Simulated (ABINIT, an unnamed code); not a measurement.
# AlP (P6_3mc): bands and cutoff in G0W0 with ABINIT, part 2 of 2

What does each rung of G0W0 on AlP (P6_3mc) buy?

ABINIT 10.8.3.22 (patched build); LDA and many-body steps on it, plane waves. Known limits of the many-body steps: not at the basis limit; coarse k mesh.

So far. Step 3 (Screening, 3×3×2 mesh, 31 bands, screening to 62.6 eV): Local fields lower ε∞ by 13 %. On a Γ-centred mesh this coarse the value itself is usually too large, while a short band sum pulls it down. Step 4 (31 bands, 62.6 eV): The gap on the mesh goes from 2.10 eV to 2.82 eV, a correction of +0.72 eV.

## 6. 83 bands, 114.3 eV

This step: G0W0 on LDA, plane waves, norm-conserving pseudopotentials.

Contents of run.abi:

```
acell 3*1.0 Angstrom
rprim 
  3.863482788917 0.000000000021 0.000000000000
  -1.931741394477 3.345874242275 0.000000000000
  0.000000000000 0.000000000000 6.341443150000
ntypat 2
znucl 13 15
natom 4
typat 1 1 2 2
xred 
  0.333333333333 0.666666666667 0.000069000000
  0.666666666667 0.333333333333 0.500069000000
  0.333333333333 0.666666666667 0.374931000000
  0.666666666667 0.333333333333 0.874931000000
pp_dirpath "pseudos"
pseudos "Al.upf, P.upf"
ecut 18
ngkpt 3 3 2
nshiftk 1
shiftk 0 0 0
kptopt 1
chksymbreak 0
istwfk *1
occopt 1
irdwfk 1
optdriver 4
nband 83
gwcalctyp 0
ecutsigx 18
symsigma 1
nkptgw 2
kptgw 
  0.0000000000 0.0000000000 0.0000000000
  0.3333333333 0.3333333333 0.0000000000
bdgw 
  7 10
  6 11
ecuteps 4.2
irdscr 1
ppmodel 1
indata_prefix "in"
outdata_prefix "out"
tmpdata_prefix "tmp"
```

Started as:

```
> abinit run.abi > log
```

Numbers of over 12 decimals in the logs are rounded to 6 here.

Output:

```text
.Version 10.8.3.22 of ABINIT. v10.8.2 released Aug 2026.

 Symmetries : space group P6_3 m c (#186); Bravais hP (primitive hexag.)
[... echo of the input left out ...]
== DATASET  1 ==================================================================
-   mpi_nproc: 1, omp_nthreads: -1 (-1 if OMP is not activated)

--- !DatasetInfo
iteration_state: {dtset: 1, }
dimensions: {natom: 4, nkpt: 6, mband: 83, nsppol: 1, nspinor: 1, nspden: 1, mpw: 2040, }
cutoff_energies: {ecut:  18.0, pawecutdg:  -1.0, }
electrons: {nelect:   1.60000000E+01, charge:   0.00000000E+00, occopt:   1.00000000E+00, tsmear:   1.00000000E-02, }

 SIGMA: Calculation of the GW corrections

 Based on a program developped by R.W. Godby, V. Olevano, G. Onida, and L. Reining.
 Incorporated in ABINIT by V. Olevano, G.-M. Rignanese, and M. Torrent.
.Using double precision arithmetic ; gwpc =  8

[... cell and pseudopotentials left out ...]
--------------------------------------------------------------------------------

 ==== K-mesh for the wavefunctions ====
 Number of points in the irreducible wedge :     6
[... list of points left out ...]
 Together with 12 symmetry operations and time-reversal symmetry
 yields    18 points in the full Brillouin Zone.

 ==== Q-mesh for screening function ====
 Number of points in the irreducible wedge :     6
[... list of points left out ...]
 Together with 12 symmetry operations and time-reversal symmetry
 yields    18 points in the full Brillouin Zone.

 vcoul_init : cutoff-mode = AUXILIARY_FUNCTION
 q-points for optical limit:   1
     1)      0.000010    0.000020    0.000030
 setmesh: FFT mesh size selected  =    27x   27x   48
          total number of points  =        34992

 Number of electrons calculated from density =   16.0000; Expected =   16.0000
[...]
number of omega for Sigma on real axis              0
 max omega for Sigma on real axis  [eV]           0.00
 zcut for avoiding poles [eV]                     0.10

 EPSILON^-1 parameters (SCR file):
 dimension of the eps^-1 matrix on file            245
 dimension of the eps^-1 matrix used               245
 number of plane-waves for wavefunctions          1985
 number of bands                                    83
 number of q-points in IBZ                           6
 number of frequencies                               2
 number of real frequencies                          1
 number of imag frequencies                          1

 matrix elements of self-energy operator (all in [eV])

 Perturbative Calculation

--- !SelfEnergy_ee
iteration_state: {dtset: 1, }
kpoint     : [   0.000,    0.000,    0.000, ]
spin       : 1
KS_gap     :    2.257
QP_gap     :    3.175
Delta_QP_KS:    0.919
data: !SigmaeeData |
     Band     E0 <VxcDFT>   SigX SigC(E0)      Z dSigC/dE  Sig(E)    E-E0       E
        7   4.125 -11.863 -14.118   1.771   0.768  -0.302 -12.235  -0.372   3.753
        8   4.125 -11.863 -14.118   1.771   0.768  -0.302 -12.235  -0.372   3.753
        9   6.382  -9.607  -5.102  -3.809   0.785  -0.273  -9.060   0.547   6.929
[...]
--- !SelfEnergy_ee
iteration_state: {dtset: 1, }
kpoint     : [   0.333,    0.333,    0.000, ]
spin       : 1
KS_gap     :    4.560
QP_gap     :    5.433
Delta_QP_KS:    0.873
data: !SigmaeeData |
     Band     E0 <VxcDFT>   SigX SigC(E0)      Z dSigC/dE  Sig(E)    E-E0       E
[...]
10  10.133 -10.702  -5.455  -4.453   0.765  -0.307 -10.095   0.607  10.740
       11  10.133 -10.702  -5.455  -4.453   0.765  -0.307 -10.095   0.607  10.740

== END DATASET(S) ==============================================================
================================================================================

 -outvars: echo values of variables after computation  --------
           etotal      0.0000000000E+00
            nband          83
             nkpt           6
          spgroup         186
 [... the other variables as echoed above ...]

 Calculation completed.
```

This step gave:

| Item | Value |
| --- | --- |
| G0W0 gap on the points computed | 2.904 eV |
| starting gap on the mesh | 2.102 eV |
| k of the valence top | 0, 0, 0 |
| k of the conduction bottom | 0.3333, 0.3333, 0 |
| Z at the valence top | 0.768 |
| Z at the conduction bottom | 0.798 |
| least direct G0W0 gap on the computed points | 3.176 eV |

Against G0W0 in ABINIT (3×3×2 mesh, 31 bands, screening to 62.6 eV, Godby-Needs plasmon pole), the gap moves by +0.083 eV.

## 7. Screening, 3×3×2 mesh, 194 bands, screening to 176.9 eV

This step: RPA screening on LDA, plane waves, norm-conserving pseudopotentials.

run.abi, as its differences from that of step 6:

```diff
@@ -25,17 +25,8 @@
 irdwfk 1
-optdriver 4
-nband 83
-gwcalctyp 0
-ecutsigx 18
-symsigma 1
-nkptgw 2
-kptgw 
-  0.0000000000 0.0000000000 0.0000000000
-  0.3333333333 0.3333333333 0.0000000000
-bdgw 
-  7 10
-  6 11
-ecuteps 4.2
-irdscr 1
-ppmodel 1
+optdriver 3
+nband 194
+ecuteps 6.5
+inclvkb 2
+awtr 1
+symchi 1
 indata_prefix "in"
```

Started as:

```
> abinit run.abi > log
```

Output:

```text
.Version 10.8.3.22 of ABINIT. v10.8.2 released Aug 2026.

 Symmetries : space group P6_3 m c (#186); Bravais hP (primitive hexag.)
[... echo of the input left out ...]
== DATASET  1 ==================================================================
-   mpi_nproc: 1, omp_nthreads: -1 (-1 if OMP is not activated)

--- !DatasetInfo
iteration_state: {dtset: 1, }
dimensions: {natom: 4, nkpt: 6, mband: 194, nsppol: 1, nspinor: 1, nspden: 1, mpw: 2040, }
cutoff_energies: {ecut:  18.0, pawecutdg:  -1.0, }
[...]
--------------------------------------------------------------------------------
[... chi0 elements left out ...]
 For q-point:  0.000010 0.000020 0.000030
  dielectric constant =  11.8541
  dielectric constant without local fields =  13.5583

  Average fulfillment of the sum rule on Im[epsilon] for q-point    1 :     88.71  [%]
[... wings left out ...]
  q-point number  2        q = ( 0.333333, 0.000000, 0.000000) [r.l.u.]
--------------------------------------------------------------------------------
[... chi0 elements left out ...]
  Average fulfillment of the sum rule on Im[epsilon] for q-point    2 :     89.86  [%]

 [... 4 further q-points ...]
```

This step gave:

```
ε∞ with local fields, on this mesh, along the program's q direction : 11.85
the same without local fields                                       : 13.56
plasma frequency                                                    : 16.41 eV
plane waves in the screening matrix                                 : 427
```

## 8. 194 bands, 176.9 eV

This step: G0W0 on LDA, plane waves, norm-conserving pseudopotentials.

run.abi, as its differences from that of step 7:

```diff
@@ -25,8 +25,17 @@
 irdwfk 1
-optdriver 3
+optdriver 4
 nband 194
+gwcalctyp 0
+ecutsigx 18
+symsigma 1
+nkptgw 2
+kptgw 
+  0.0000000000 0.0000000000 0.0000000000
+  0.3333333333 0.3333333333 0.0000000000
+bdgw 
+  7 10
+  6 11
 ecuteps 6.5
-inclvkb 2
-awtr 1
-symchi 1
+irdscr 1
+ppmodel 1
 indata_prefix "in"
```

Started as:

```
> abinit run.abi > log
```

Output:

```text
.Version 10.8.3.22 of ABINIT. v10.8.2 released Aug 2026.

 Symmetries : space group P6_3 m c (#186); Bravais hP (primitive hexag.)
[... echo of the input left out ...]
== DATASET  1 ==================================================================
-   mpi_nproc: 1, omp_nthreads: -1 (-1 if OMP is not activated)

--- !DatasetInfo
iteration_state: {dtset: 1, }
dimensions: {natom: 4, nkpt: 6, mband: 194, nsppol: 1, nspinor: 1, nspden: 1, mpw: 2040, }
cutoff_energies: {ecut:  18.0, pawecutdg:  -1.0, }
[...]
Band     E0 <VxcDFT>   SigX SigC(E0)      Z dSigC/dE  Sig(E)    E-E0       E
[...]
10  10.133 -10.702  -5.455  -4.795   0.762  -0.313 -10.358   0.344  10.477
       11  10.133 -10.702  -5.455  -4.795   0.762  -0.313 -10.358   0.344  10.477

== END DATASET(S) ==============================================================
================================================================================

 -outvars: echo values of variables after computation  --------
           etotal      0.0000000000E+00
            nband         194
             nkpt           6
          spgroup         186
 [... the other variables as echoed above ...]

 Calculation completed.
```

Numbers from this step:

* G0W0 gap on the points computed: 3.007 eV
* starting gap on the mesh: 2.102 eV
* k of the valence top: 0, 0, 0
* k of the conduction bottom: 0.3333, 0.3333, 0
* least direct G0W0 gap on the computed points: 3.237 eV

Against G0W0 in ABINIT (3×3×2 mesh, 83 bands, screening to 114.3 eV, Godby-Needs plasmon pole), the gap moves by +0.103 eV.

## 9. The runs together

| run | mesh | bands | screening cutoff (eV) | DFT gap (eV) | gap on the mesh (eV) | direct (eV) | ε∞ used |
| --- | --- | --- | --- | --- | --- | --- | --- |
| 31 bands, 62.6 eV | 3×3×2 | 31 | 62.6 | 2.102 | 2.821 | 3.158 | 11.84 |
| 83 bands, 114.3 eV | 3×3×2 | 83 | 114.3 | 2.102 | 2.904 | 3.176 | 11.84 |
| 194 bands, 176.9 eV | 3×3×2 | 194 | 176.9 | 2.102 | 3.007 | 3.237 | 11.85 |

## 10. What came out

```
31 bands, 62.6 eV   : 2.821 eV
83 bands, 114.3 eV  : 2.904 eV
194 bands, 176.9 eV : 3.007 eV
known limits        : not at the basis limit; coarse k mesh
```

**Reading.** From the first rung to the last the gap moves by +0.19 eV. The steps are not yet shrinking, so no limit is drawn. In the G0W0 runs levels were corrected at 2 k points alone, so a gap called «on the mesh» is the least over those, and an edge elsewhere would be missed. A denser mesh or path gives a starting gap of 1.81 eV: the GW mesh misses a band edge, so its gaps are not the fundamental one. The 3×3×2 mesh is coarse for this cell, which bears on the long-range parts of exchange and screening.

[Paths, hosts, dates, memory and timing lines, banners, echoed tables and standing remarks are left out of the program output.]

[Logs are printed without paths, hosts, clocks, repeated set-up lines and the standing remarks that a program may print on its own settings, such as how far it seeks lower states.]

[Runs of the session that timed out or met a known fault of the program may be left out.]

[Hosts, paths, dates, database ids (printed as entryN), source tags and the programs' standing remarks are cut or masked in the printed files.]

[G0W0 gaps are taken among the corrected bands and points alone; a level outside them can change the order at an edge.]

[Where the unnamed code stands beside ABINIT at settings called matched, ABINIT's density can come from a denser mesh and the files from another edition; pairs whose starting gaps differed by over 0.03 eV were left out, so agreement reads better than it is.]
